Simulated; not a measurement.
# Ga4AsP3 (As on 25 % of the P sites, one arrangement): spectral function in the small cell's zone, part 3 of 3

Aim: the bands of Ga4AsP3 (As on 25 % of the P sites, one arrangement) unfolded onto the small cell's zone, to see what the second element does to them.

DFT, PBE, plane-wave PAW, default files, scalar-relativistic.

So far: The starting structure; Relaxation; Unfolding onto the small cell.

The structure was built from a prototype and need not be the compound's stable phase.

## (3) Unfolding onto the small cell (continued)

Share of each shell in the spectrum's area (%), by photon energy:

```
shell  21.2 eV  40.8 eV  1486.7 eV  2150 eV  8047.8 eV
Ga 4s      0.3      3.3        4.7      7.9       31.3
Ga 4p     22.2      2.1        2.6      3.5        4.5
Ga 3d      0.0     70.1       79.3     69.5       21.2
 P 3s      2.2      9.6        5.5      8.2       18.5
 P 3p     35.4     10.5        2.4      2.4        1.3
As 4s      0.0      1.3        2.4      4.2       17.1
As 4p     39.8      3.1        3.1      4.3        6.1
```

States with weight above 0.08 nearest the zero at Γ of the zone, within the window kept, -6.9 to 3.6 eV (levels that the program groups as degenerate share a row):

```
E (eV)  weight, total
 -0.05           0.97
 -0.04           0.96
  0.00           0.92
  1.31           0.43
  1.46           0.39
  1.55           0.18
```

States with weight above 0.08 nearest the zero at X of the zone, within the window kept, -6.9 to 3.6 eV (levels that the program groups as degenerate share a row):

```
E (eV)  weight, total
 -6.84           0.50
 -2.82           0.50
 -2.77           0.49
 -2.76           0.49
 -2.72           0.49
  1.38           0.35
  1.43           0.15
  1.66           0.49
  1.71           0.49
  1.76           0.42
```

States with weight above 0.08 nearest the zero at U of the zone, within the window kept, -6.9 to 3.6 eV (levels that the program groups as degenerate share a row):

```
E (eV)  weight, total
 -6.66           0.90
 -6.50           0.10
 -4.00           0.98
 -2.35           0.95
  2.03           0.95
```

States with weight above 0.08 nearest the zero at K of the zone, within the window kept, -6.9 to 3.6 eV (levels that the program groups as degenerate share a row):

```
E (eV)  weight, total
 -6.64           0.99
 -4.00           0.98
 -2.37           0.96
  2.02           0.95
```

The largest force component on a free atom is 0.007 eV/Å, so the atoms are at rest for these settings too.

## (4) An end member: GaP

The levels are followed along a path through the zone.

System of this step: GaP. The structure is cubic, space group F-43m (No. 216). Conventional cell: a = 5.451 Å, b = 5.451 Å, c = 5.451 Å, α = 90.00°, β = 90.00°, γ = 90.00°. Nearest to Ga lie 4 P at 2.36 Å. Nearest to P lie 4 Ga at 2.36 Å. Farther neighbours are not listed.

The pure end member fixes one end of the scale.

input.yaml

```yaml
crystal:
  lattice:
    - [0.0, 2.72525, 2.72525]
    - [2.72525, 0.0, 2.72525]
    - [2.72525, 2.72525, 0.0]
  atoms:
    - { symbol: Ga, position: [0.0, 0.0, 0.0] }
    - { symbol: P, position: [0.75, 0.75, 0.75] }
kpoints:
  mp_grid: { grid: [8, 8, 8] }
  band_path:
    path:
      - [[0.0, 0.0, 0.0], [-0.5, -0.5, 0.0], [-0.375, -0.375, 0.25]]
      - [[-0.375, 0.0, 0.375], [0.0, 0.0, 0.0], [0.0, 0.0, 0.5], [-0.5, -0.25, 0.25], [-0.5, -0.5, 0.0]]
    npoints: 11
scf:
  occupations: { method: fermi_dirac, width: 0.02 }
  n_extra_bands: 12
hamiltonian:
  xc: pbe
  pseudopotentials: { kind: paw }
output:
  forces: true
  stress: true
  dos:
    projected: true
    de: 0.05
    e_range: [-30, 12]
    nscf_kmesh: { grid: [12, 12, 12] }
  fatbands: true
```

Started as:

```console
$ dft run input.yaml --threads 4 --pin off --max-ram 12288MiB --backend cpu --events-out ev --progress --plain --runs-dir out
```

Numbers of over 12 decimals in the logs are rounded to 6 here.

Log:

```text
[...]
Crystal: 2 atoms, lattice volume = 40.481 Å³
Basis set: ecut = 420 eV, 749 PW (Γ), exchange–correlation on 54×54×54 points (8 copies of the dense FFT grid, shifted against one another)
Bands: 21, of which v1, the nominal top of the filled ones, is band 9 counted from 1 (8 counted from 0)
Symmetry: 24 space group operations
[...]
k-points: 29 of 512 (time reversal used)
[...]
SCF iter   1: F=—  HF=-4539.548569 eV  |F-HF|=—  |Δ(HF+E_count)|=         —  Δρ=2.07e-3  dr2=1.75e-3  ethr=1.77e-3  ⟨swp⟩=6.9  Hψ=3797  notcnv=0  defer=17
[...]
SCF iter   7: F=-4539.547891 eV  HF=-4539.547891 eV  |F-HF|=6.54e-8  |Δ(HF+E_count)|=   3.47e-7  Δρ=1.69e-5  dr2=5.39e-8  ethr=5.56e-10  ⟨swp⟩=8.7  Hψ=3682  notcnv=0
SCF 1 converged in 7 iterations: F = -4539.547891 eV  dr2 = 5.39e-8
[...]
SCF converged after 7 iterations
Free energy (F): -4539.547891 eV
[...]
Internal energy: -4539.547891 eV  (E = F + TS)
E sigma→0 (E₀):  -4539.547891 eV
Fermi energy:    7.896631 eV
[...]
--- Stress (GPa, compression-positive) ---
        2.505630      -0.000000       0.000000
        0.000000       2.505630       0.000000
        0.000000       0.000000       2.505630
  P = ⅓ Tr σ = 2.5056 GPa (25.056 kbar)
--- Band table (eV; the first three rows and the last of 29) ---
  k-point 0: bands = [... 5 lower, -5.4064, 7.0859, 7.0859, 7.0859, 8.9142, 10.9710, 10.9710, 10.9710, ... 8 higher]
  k-point 1: bands = [... 5 lower, -5.2039, 5.4582, 6.8561, 6.8561, 9.5376, 11.3200, 11.3200, 11.5528, ... 8 higher]
  k-point 2: bands = [... 5 lower, -4.6303, 3.2111, 6.4233, 6.4233, 9.2434, 11.8254, 11.8254, 13.4326, ... 8 higher]
  k-point 28: bands = [... 5 lower, -2.3486, 0.5382, 3.5112, 3.6660, 11.7868, 11.9484, 13.1883, 13.2301, ... 8 higher]
```

Run time: 2.4 s. Hardware: 4 threads of Intel Xeon Platinum 8488C (Sapphire Rapids), shared host; peak memory 0.4 GiB.

This step gave:

```
free energy                                    : -4539.5479 eV
Fermi energy                                   : 7.897 eV
symmetry operations                            : 24
pressure                                       : 2.506 GPa
gap on the k-mesh                              : 1.642 eV
share of occupied states in no projected shell : 0.0026 of the occupied states in the window
gap on the path                                : 1.597 eV
least direct gap on the path                   : 1.828 eV
valence top on path                            : 0 eV
```

The electronic bands at the labelled points (eV, zero at the valence-band maximum; v1 is the highest filled band, c1 the lowest empty one):

```
          point      v4     v3     v2     v1    c1    c2     c3     c4
              Γ  -12.49   0.00   0.00   0.00  1.83  3.88   3.88   3.88
0.45 of the way  -11.63  -3.29  -1.51  -1.51  2.33  3.87   6.36   6.36
              X   -9.53  -6.75  -2.68  -2.68  1.66  1.82  10.58  10.58
0.45 of the way   -9.51  -6.71  -3.16  -2.59  1.83  2.60   9.64   9.79
              U   -9.56  -6.54  -3.94  -2.25  2.19  4.80   8.23   8.25
      jump to K   -9.56  -6.54  -3.94  -2.25  2.19  4.80   8.23   8.25
0.45 of the way  -11.16  -4.59  -2.73  -0.80  3.31  5.20   5.21   5.89
              Γ  -12.49   0.00   0.00   0.00  1.83  3.88   3.88   3.88
0.45 of the way  -11.84  -3.48  -0.58  -0.58  2.23  4.68   4.68   5.98
              L  -10.43  -6.63  -1.12  -1.12  1.67  4.71   4.71   8.28
0.45 of the way  -10.09  -6.44  -3.00  -1.80  3.31  4.28   6.25   7.96
              W   -9.43  -6.55  -3.58  -3.42  4.70  4.86   6.10   6.14
0.55 of the way   -9.49  -6.67  -3.10  -3.04  2.59  2.77   8.74   8.86
              X   -9.53  -6.75  -2.68  -2.68  1.66  1.82  10.58  10.58
```

Of the projections kept (Ga s, Ga p, P s, P p, not projected), the largest for each band there; the rest of the weight can lie on other orbitals:

```
point        v4         v3        v2        v1         c1         c2         c3                  c4
    Γ  P s 0.52   P p 0.87  P p 0.87  P p 0.87  Ga s 0.52  Ga p 0.83  Ga p 0.83           Ga p 0.83
    X  P s 0.64  Ga s 0.51  P p 0.67  P p 0.67  Ga p 0.61   P p 0.42  Ga p 0.57           Ga p 0.57
    U  P s 0.63  Ga s 0.51  P p 0.59  P p 0.68  Ga p 0.35   P p 0.33  Ga p 0.54  not projected 0.77
    K  P s 0.63  Ga s 0.51  P p 0.59  P p 0.68  Ga p 0.35   P p 0.33  Ga p 0.54  not projected 0.77
    Γ  P s 0.52   P p 0.87  P p 0.87  P p 0.87  Ga s 0.52  Ga p 0.83  Ga p 0.83           Ga p 0.83
    L  P s 0.54   P p 0.47  P p 0.75  P p 0.75  Ga s 0.36  Ga p 0.60  Ga p 0.60  not projected 0.68
```

The electronic bands as a text plot (rows in eV, shown from -8.0 to 3.9 only):

```
    3.6 |+++++++        +              +              ++    +
    3.1 |   +   ++           ++++++                  +       +
    2.6 |  + +    +    +  +++      ++     +         +         +
    2.2 | +   ++   ++ + ++           ++ ++ +++     +          ++
    1.7 |+      ++++++++               +      +++++             +
    1.2 |
    0.7 |
    0.2 |*                          *****
   -0.3 | **                     ****** ****
   -0.8 |  **                  **  *     *  ****
   -1.3 |    **              **   * *           *****
   -1.8 |   *  *          ***             *        * *
   -2.3 |    *  ****    **       * *                * **
   -2.8 |           ****       **          *         *  **    ***
   -3.3 |     *        *      *   *         *         *   ****
   -3.8 |               **  **   *                     *****
   -4.3 |      *          **                 *
   -4.8 |       **             **
   -5.3 |         *           *
   -5.8 |                    *                *
   -6.3 |          *      ***                  **    *****
   -6.8 |           ******                       ****     *******
   -7.3 |
   -7.8 |
         Γ           X  U|K            Γ         L        W     X
```

The DOS has structure finer than the step of the table below, so its rows give means over 1 eV, whole bins alone (the curve runs from -16.1 to 12.8 eV). Peaks (eV: height): total -14.4: 47.0; P 3p -6.3: 1.06, -3.7: 0.782, -2.6: 1.04, 2.9: 0.569; Ga 4p -2.6: 0.507, 2.9: 0.576, 4.6: 1.22, 5.7: 0.772; P 3s -14.6: 0.559, -9.6: 0.760, -6.3: 0.117, 2.9: 0.267; Ga 4s -10.4: 0.197, -6.4: 0.976, 2.9: 0.526.

DOS against E, zero at the valence-band maximum; means over each step; values in states/eV/cell:

```
E (eV)   total     P 3p    Ga 4p     P 3s    Ga 4s    Ga 3d
   -15    4.83   0.0230   0.0132   0.0576  0.00332     4.73
   -14    5.17   0.0176  0.00147   9.9e-4   2.6e-4     5.14
   -13  8.8e-4   7.2e-6   3.6e-5   4.4e-4   3.9e-4        0
   -12   0.239  0.00844   0.0415    0.108   0.0763  0.00378
   -11   0.604   0.0274    0.145    0.283    0.128   0.0175
   -10    1.11   0.0297    0.298    0.624    0.116   0.0420
    -9  0.0420   2.4e-4   0.0127   0.0265   7.7e-4  0.00170
    -8       0        0        0        0        0        0
    -7   0.169   0.0760  0.00838  0.00388   0.0794   5.2e-4
    -6    1.13    0.497    0.117   0.0767    0.426  0.00496
    -5   0.347    0.156   0.0402   0.0491   0.0964  0.00307
    -4   0.608    0.339    0.174   0.0346   0.0520  0.00408
    -3    1.25    0.760    0.388   0.0340   0.0558  0.00712
    -2    1.46    0.975    0.415   0.0215   0.0349  0.00994
    -1   0.925    0.678    0.214  0.00719   0.0112  0.00843
     0   0.103   0.0839   0.0160   3.7e-4   5.6e-4  0.00124
     1       0   1.1e-6   3.6e-6   1.4e-6   1.3e-6        0
     2   0.488   0.0958    0.153   0.0772    0.105  0.00136
     3    1.51    0.404    0.402    0.179    0.346  0.00371
     4    1.04    0.232    0.431   0.0969    0.108  0.00151
     5    1.52    0.355    0.717   0.0524   0.0902  0.00234
     6    1.35    0.294    0.573   0.0552   0.0571  0.00168
     7   0.839    0.157    0.321   0.0456   0.0266   9.1e-4
     8    1.24    0.172    0.313   0.0437   0.0385   8.6e-4
     9    1.06    0.113    0.215   0.0241   0.0219   5.2e-4
    10    1.32    0.103    0.203   0.0215   0.0239   5.1e-4
    11    1.26   0.0597    0.122   0.0133   0.0146   3.2e-4
    12    1.32   0.0463   0.0840   0.0129  0.00813   1.6e-4
```

Simulated valence spectra by photon energy, shown to 13 eV, since a deeper line would dwarf them at some energies; the 100 % can be that line's tail at the edge; this run's widths, added to any smearing of the DOS itself: Gaussian 0.2 eV, Lorentzian 0.05 eV. Intensity against binding energy, zero at the valence-band maximum; values in % of the maximum within 13 eV:

```
binding energy (eV)  21.2 eV  60 eV  1486.7 eV  8047.8 eV  9251.7 eV
                 -1    0.304  0.405      0.216     0.0658     0.0612
                  0     3.48   3.65       1.44      0.330      0.294
                  1     60.0   56.6       24.2       6.67       6.02
                  2     93.7   82.7       40.4       14.0       12.9
                  3     72.0   62.5       35.4       15.6       14.7
                  4     22.9   23.1       15.9       9.55       9.24
                  5     14.8   20.7       18.5       15.3       15.1
                  6     35.5   47.7       46.1       42.9       42.7
                  7     1.18   2.10       1.89       1.57       1.56
                  8    0.300   1.13      0.886      0.417      0.403
                  9    0.516   2.05       1.93      0.972      0.927
                 10     28.8   72.3       91.2       60.9       58.5
                 11     13.6   36.0       47.2       35.0       34.0
                 12        -   18.2       23.3       18.0       17.7
```

Recipe: projected DOS times atomic cross section and asymmetry factor (unpolarised light, 54.7° from the beam), occupied states only, Fermi edge at 77 K, a Lorentzian width of 0.05 eV growing by 0 eV per eV of binding energy, and a resolution of 0.2 eV. Curves are cut 10 eV under the photon energy, above any shell that the free atom's threshold puts out of reach, or at the lower edge of the window: 11.2 eV at 21.2 eV, 16.2 eV at 60 eV, 16.2 eV at 1486.7 eV, 16.2 eV at 8047.8 eV and 16.2 eV at 9251.7 eV. Matrix elements of the solid and inelastic losses aren't modelled, nor non-dipole terms, which matter above 3 keV.

Share of each shell in the spectrum's area (%), by photon energy:

```
shell  21.2 eV  60 eV  1486.7 eV  8047.8 eV  9251.7 eV
Ga 4s      0.4    0.8        3.6       30.1       33.9
Ga 4p     29.3    0.3        2.3        6.2        6.2
Ga 3d      0.0   88.9       85.0       36.8       31.8
 P 3s      3.8    2.7        5.7       23.9       25.3
 P 3p     66.5    7.3        3.4        3.0        2.8
```

At this level the gap is 1.60 eV on the path.

## (5) Summary of results

| Property | Result |
| --- | --- |
| least gap of the main run, on its meshes and path | 1.31 eV |
| valence top among the solved points | 0.00 eV, weight 0.92 at (0.00, 0.00, 0.00) of the small cell's zone |
| conduction bottom among the solved points | 1.31 eV, weight 0.43 at (0.00, 0.00, 0.00) of the small cell's zone |
| weight of the stored levels near the edges (6 eV each way at most) held by levels of under half a state | 23 %, in 6.0 levels a point |
| strongest listed peak within 13 eV of the zero, at 1486.7 eV | 10.4 eV binding, led by P 3s |
| strongest listed peak within 13 eV of the zero, at 21.2 eV | 2.4 eV binding, led by P 3p |

**Reading.** In Ga4AsP3 (As on 25 % of the P sites, one arrangement), 62 % of the unfolded weight of the stored levels near the edges (6 eV each way at most) lies in levels of weight 0.8 or more, which follow one band of the small cell, and 23 % in levels under 0.5; close or degenerate levels can share a band's weight without a visible splitting, and the cell has a gap of 1.31 eV. At 21.2 eV the valence spectrum has its highest listed peaks within 10.8 eV at 1.8 eV (mixed, As 4p leading), 2.4 eV (mixed, P 3p leading) and 6.4 eV (mixed, As 4p leading). At 1486.7 eV the valence spectrum has its highest listed peaks within 13 eV at 2.5 eV (mixed, As 4p leading), 6.4 eV (Ga 4s) and 10.4 eV (mixed, P 3s leading), and the deeper Ga 3d line at 14.6 eV is higher still (without the spin–orbit splitting that a measurement shows). The shell named is the one with most of the intensity, cross sections included, not always the one with most states there. In the main run, from 1486.7 eV towards hard X-rays the Ga 4s share grows by 27 points, as its cross section falls more slowly with photon energy than those of the shells it gains on. Semilocal functionals put filled localised shells such as Ga 3d too near the top of the filled states. Semilocal Kohn–Sham gaps are too small. Point labels of the unfolded spectra are those of the small cell's ideal zone; band tables of other cells use their own zones, and a strained cell shifts the points a little. One cell of 16 atoms and one direction of each star were sampled; over many such cells the split levels would merge into broadened bands.

[Logs are printed without paths, hosts, clocks, repeated set-up lines and the standing remarks that a program may print on its own settings, such as how far it seeks lower states.]

[Hosts, paths, dates, database ids (printed as entryN), source tags and the programs' standing remarks are cut or masked in the printed files.]

[Maps of the electrostatic potential energy from the program leave out the sawtooth potential of an applied field or a dipole correction, so their vacuum need not be flat; work functions include it.]
